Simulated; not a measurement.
# KNiF3: which magnetic order is lowest, part 2 of 2

A self-consistent run ends on one state, which hangs on the start. Several orders of KNiF3 are therefore started and their energies compared.

Plane-wave spin-polarised DFT; first run at PBE with U = 6 eV on Ni d; each input names its own settings.

So far, largest site moment (μB): step 2 (run 1 (ferro +)) 1.76; step 3 (order 2, typed as antiferro q=(0,1/2,1/2) +−) 1.74; step 4 (start 3: antiferro q=(1/2,1/2,1/2) +−) 1.73.

The database entry behind the starting cell differs from later determinations by our own check (about 0.35 % short), so it need not match the best structure at ambient conditions.

## 5. Start 4: antiferro q=(0,0,1/2) +−

Level of this step: PBE with U = 6 eV on Ni d; plane-wave spin-polarised DFT, collinear, PAW, self-consistent single point; PAW set soft_1.

To compare like with like, the orbital state of the lowest run so far is carried over.

This order needs a doubled cell of 10 atoms.

This run holds the same structure in another cell (a 8.000 → 4.000 Å, b 5.657 → 4.000 Å, c 5.657 → 8.000 Å, α 60.0 → 90.0°, β 45.0 → 90.0°, γ 45.0 → 90.0°).

Contents of input.yaml:

```yaml
crystal:
  lattice:
    - [4.0, 0.0, 0.0]
    - [0.0, 4.0, 0.0]
    - [0.0, 0.0, 8.0]
  atoms:
    - { symbol: K, position: [0.0, 0.0, 0.0] }
    - { symbol: K, position: [0.0, 0.0, 0.5] }
    - { symbol: Ni, position: [0.5, 0.5, 0.25], spin: 2.0 }
    - { symbol: Ni, position: [0.5, 0.5, 0.75], spin: -2.0 }
    - { symbol: F, position: [0.5, 0.5, 0.0] }
    - { symbol: F, position: [0.5, 0.5, 0.5] }
    - { symbol: F, position: [0.0, 0.5, 0.25] }
    - { symbol: F, position: [0.0, 0.5, 0.75] }
    - { symbol: F, position: [0.5, 0.0, 0.25] }
    - { symbol: F, position: [0.5, 0.0, 0.75] }
magnetization:
  spin_polarized: true
kpoints:
  mp_grid: { grid: [6, 6, 3] }
hamiltonian:
  xc: pbe
  hubbard:
    occupation_matrices:
      a1_more:
        matrix:
          - [0.9959, 0.0, 0.0, 0.0, 0.0]
          - [0.0, 0.998, 0.0, 0.0, 0.0]
          - [0.0, 0.0, 0.998, 0.0, 0.0]
          - [0.0, 0.0, 0.0, 0.9959, 0.0]
          - [0.0, 0.0, 0.0, 0.0, 0.998]
      a1_less:
        matrix:
          - [0.1193, 0.0, 0.0, 0.0, 0.0]
          - [0.0, 0.998, 0.0, 0.0, 0.0]
          - [0.0, 0.0, 0.998, 0.0, 0.0]
          - [0.0, 0.0, 0.0, 0.1193, 0.0]
          - [0.0, 0.0, 0.0, 0.0, 0.998]
    sites:
      - { site: 2, l: d, u_eff: 6.0, starting_ns: [{ spin: up, occupation_matrix: a1_more }, { spin: down, occupation_matrix: a1_less }] }
      - { site: 3, l: d, u_eff: 6.0, starting_ns: [{ spin: up, occupation_matrix: a1_less }, { spin: down, occupation_matrix: a1_more }] }
    projectors: ortho-atomic
  pseudopotentials: { kind: paw, paw: { folder: soft_1 } }
scf:
  occupations: { method: fermi_dirac, width: 0.05 }
  lower_state_search: "off"
checkpoint:
  write: ground.run
  compress: false
  write_wavefunctions: false
  write_every: 100000
```

Run with:

```
> dft run input.yaml --threads 4 --pin off --max-ram 8192MiB --backend cpu --events-out ev --progress --plain --runs-dir out
```

Numbers of over 12 decimals in the logs are rounded to 6 here.

The log of the run:

```text
[...]
Crystal: 10 atoms, lattice volume = 128.000 Å³
Basis set: ecut = 420 eV, 2475 PW (Γ)
Bands: 60, of which v1, the nominal top of the filled ones, is band 48 counted from 1 (47 counted from 0)
Symmetry: 16 space group operations
[...]
k-points: 20 of 108
[...]
Starting moments: Σ|m| = 4 μB on 2 of 10 sites
[...]
Free energy (F): -19608.726965 eV
[...]
Internal energy: -19608.726965 eV  (E = F + TS)
E sigma→0 (E₀):  -19608.726965 eV
Fermi energy:    7.215473 eV
[...]
--- Specified on-site occupations, and those of the state reported ---
  electrons in the specified blocks: 16.4368 specified, 16.4191 found
[...]
Occupation matrices written to <dir>
[key lines of the parts left out:]
SCF converged after 13 iterations
Magnetization: 0.0000 μB (48.0000 up, 48.0000 down)
```

It took 2.4 s on 4 threads of INTEL XEON PLATINUM 8581C at 2.10GHz (Emerald Rapids), shared host; peak memory 0.68 GiB.

The run ends antiferromagnetic, with moments up to 1.75 μB, 4.75 meV an atom below the first run in free energy.

## 6. Start 5: antiferro q=(0,1/2,1/2) +−

The same order again, its shells started from the orbital state of the lowest run.

input.yaml, the sections that differ from step 5:

```yaml
crystal:
  lattice:
    - [4.0, 0.0, 0.0]
    - [0.0, 8.0, 0.0]
    - [0.0, 4.0, 4.0]
  atoms:
    - { symbol: K, position: [0.0, 0.0, 0.0] }
    - { symbol: K, position: [0.0, 0.5, 0.0] }
    - { symbol: Ni, position: [0.5, 0.0, 0.5], spin: 2.0 }
    - { symbol: Ni, position: [0.5, 0.5, 0.5], spin: -2.0 }
    - { symbol: F, position: [0.5, 0.25, 0.0] }
    - { symbol: F, position: [0.5, 0.75, 0.0] }
    - { symbol: F, position: [0.0, 0.0, 0.5] }
    - { symbol: F, position: [0.0, 0.5, 0.5] }
    - { symbol: F, position: [0.5, 0.75, 0.5] }
    - { symbol: F, position: [0.5, 0.25, 0.5] }
kpoints:
  mp_grid: { grid: [6, 3, 6] }
# magnetization, hamiltonian, scf, checkpoint: as in step 5
```

The log of the run:

```text
[...]
Crystal: 10 atoms, lattice volume = 128.000 Å³
Basis set: ecut = 420 eV, 2497 PW (Γ)
Bands: 60, of which v1, the nominal top of the filled ones, is band 48 counted from 1 (47 counted from 0)
Symmetry: 16 space group operations
[...]
k-points: 24 of 108
[...]
Starting moments: Σ|m| = 4 μB on 2 of 10 sites
[...]
Free energy (F): -19608.768745 eV
[...]
Internal energy: -19608.768745 eV  (E = F + TS)
E sigma→0 (E₀):  -19608.768745 eV
Fermi energy:    7.003310 eV
[...]
--- Specified on-site occupations, and those of the state reported ---
  electrons in the specified blocks: 16.4368 specified, 16.4345 found
[...]
Occupation matrices written to <dir>
[key lines of the parts left out:]
SCF converged after 13 iterations
Magnetization: 0.0000 μB (48.0000 up, 48.0000 down)
```

Wall time 2.9 s (4 threads); peak memory 0.72 GiB.

The run ends antiferromagnetic, with moments up to 1.74 μB, 8.93 meV an atom below the first run in free energy.

It ends on the same state as the earlier run of this order.

## 7. Run 6 (ferro +)

An open shell under U can end in several orbital states, so this order is run again from the occupation matrices of the lowest run so far.

Contents of input.yaml:

```yaml
crystal:
  lattice:
    - [4.0, 0.0, 0.0]
    - [0.0, 4.0, 0.0]
    - [0.0, 0.0, 4.0]
  atoms:
    - { symbol: K, position: [0.0, 0.0, 0.0] }
    - { symbol: Ni, position: [0.5, 0.5, 0.5], spin: 2.0 }
    - { symbol: F, position: [0.5, 0.5, 0.0] }
    - { symbol: F, position: [0.0, 0.5, 0.5] }
    - { symbol: F, position: [0.5, 0.0, 0.5] }
magnetization:
  spin_polarized: true
kpoints:
  mp_grid: { grid: [6, 6, 6] }
hamiltonian:
  xc: pbe
  hubbard:
    occupation_matrices:
      a1_more:
        matrix:
          - [0.9959, 0.0, 0.0, 0.0, 0.0]
          - [0.0, 0.998, 0.0, 0.0, 0.0]
          - [0.0, 0.0, 0.998, 0.0, 0.0]
          - [0.0, 0.0, 0.0, 0.9959, 0.0]
          - [0.0, 0.0, 0.0, 0.0, 0.998]
      a1_less:
        matrix:
          - [0.1193, 0.0, 0.0, 0.0, 0.0]
          - [0.0, 0.998, 0.0, 0.0, 0.0]
          - [0.0, 0.0, 0.998, 0.0, 0.0]
          - [0.0, 0.0, 0.0, 0.1193, 0.0]
          - [0.0, 0.0, 0.0, 0.0, 0.998]
    sites:
      - { site: 1, l: d, u_eff: 6.0, starting_ns: [{ spin: up, occupation_matrix: a1_more }, { spin: down, occupation_matrix: a1_less }] }
    projectors: ortho-atomic
  pseudopotentials: { kind: paw, paw: { folder: soft_1 } }
scf:
  occupations: { method: fermi_dirac, width: 0.05 }
  lower_state_search: "off"
checkpoint:
  write: ground.run
  compress: false
  write_wavefunctions: false
  write_every: 100000
```

The log of the run:

```text
[...]
Crystal: 5 atoms, lattice volume = 64.000 Å³
Basis set: ecut = 420 eV, 1237 PW (Γ)
Bands: 30, of which v1, the nominal top of the filled ones, is band 24 counted from 1 (23 counted from 0)
Symmetry: 48 space group operations
[...]
k-points: 20 of 216
[...]
Starting moments: Σ|m| = 2 μB on 1 of 5 sites
[...]
Free energy (F): -9804.339736 eV
[...]
Internal energy: -9804.339736 eV  (E = F + TS)
E sigma→0 (E₀):  -9804.339736 eV
Fermi energy:    7.206308 eV
[...]
--- Specified on-site occupations, and those of the state reported ---
  electrons in the specified blocks: 8.2184 specified, 8.2016 found
[...]
Occupation matrices written to <dir>
[key lines of the parts left out:]
SCF converged after 12 iterations
Magnetization: 2.0000 μB (25.0000 up, 23.0000 down)
```

Elapsed: 1.3 s, on 4 threads; peak memory 0.42 GiB; 4 s of CPU time.

The run ends ferromagnetic, with moments up to 1.76 μB.

It ends on the same state as the earlier run of this order.

## 8. Energies of the orders

Lowest of the starts tried; no proof of the ground state. Ranking, by row:

```tsv
typed order	final state	order kept	energy over the lowest (meV an atom)	energy (meV a magnetic atom)	largest moment (μB)	net moment (μB a cell)	atoms
antiferro q=(1/2,1/2,1/2) +-	antiferromagnetic	yes	0	0	1.73	0	10
antiferro q=(0,1/2,1/2) +-	antiferromagnetic	yes	3.986	19.93	1.741	0	10
antiferro q=(0,0,1/2) +-	antiferromagnetic	yes	8.164	40.82	1.752	0	10
ferro +	ferromagnetic	yes	12.91	64.57	1.765	2	5
```

## 9. Check by the couplings

Couplings from a run on the lowest state (constrained moments), for some of the shells:

```tsv
pair	distance (Å)	mean J (meV)	range within the shell (meV)
Ni–Ni	4.00	-5.40	0
Ni–Ni	5.66	-0.0878	0
Ni–Ni	6.93	-0.00241	0
Ni–Ni	8.00	0.0554	0
Ni–Ni	8.94	8.3e-4	0
Ni–Ni	9.80	1.0e-5	0
```

With E = −Σ J e·e over ordered pairs, summed pair by pair out to 11.31 Å, the orders cost (meV a magnetic atom):

```tsv
typed order	self-consistent	from the couplings
antiferro q=(1/2,1/2,1/2) +-	0.0	0.0
antiferro q=(0,1/2,1/2) +-	19.9	20.2
antiferro q=(0,0,1/2) +-	40.8	41.8
ferro +	64.6	64.8
```

## 10. Outcome

| Quantity | Value |
| --- | --- |
| lowest state found | antiferromagnetic (typed antiferro q=(1/2,1/2,1/2) +−) |
| largest site moment in that state | 1.73 μB |
| net moment a cell in that state | 0 μB |
| next state | antiferromagnetic, 19.9 meV a magnetic atom higher |

In words: Of the runs that finished, the antiferromagnetic state from the start «antiferro q=(1/2,1/2,1/2) +−» lies lowest, with moments up to 1.73 μB, 20 meV a magnetic atom below the next, another antiferromagnetic state. The moments on Ni change by no more than 2 % between the orders, so they keep their size. The couplings rank the orders as the self-consistent runs do; the largest miss is 0.967 meV, on an order at 40.8 meV.

**Limits.** Only the starts of this study were tried; further patterns, canted and longer-period orders are not in the ranking. The cell is a database entry; whether it is the phase that this substance takes at low temperature was not checked, so the results belong to this structure alone. The program's own search for lower states was off in the run that this rests on.

[Logs and program files are shortened in this print: banners, set-up blocks, solver, clock and traceback lines can be left out without a mark of their own.]

[Logs are printed without paths, hosts, clocks, repeated set-up lines and the standing remarks that a program may print on its own settings, such as how far it seeks lower states.]

[Hosts, paths, dates, database ids (printed as entryN), source tags and the programs' standing remarks are cut or masked in the printed files.]

[Where a cell is said to come from a database of computed structures, the database is the Materials Project.]
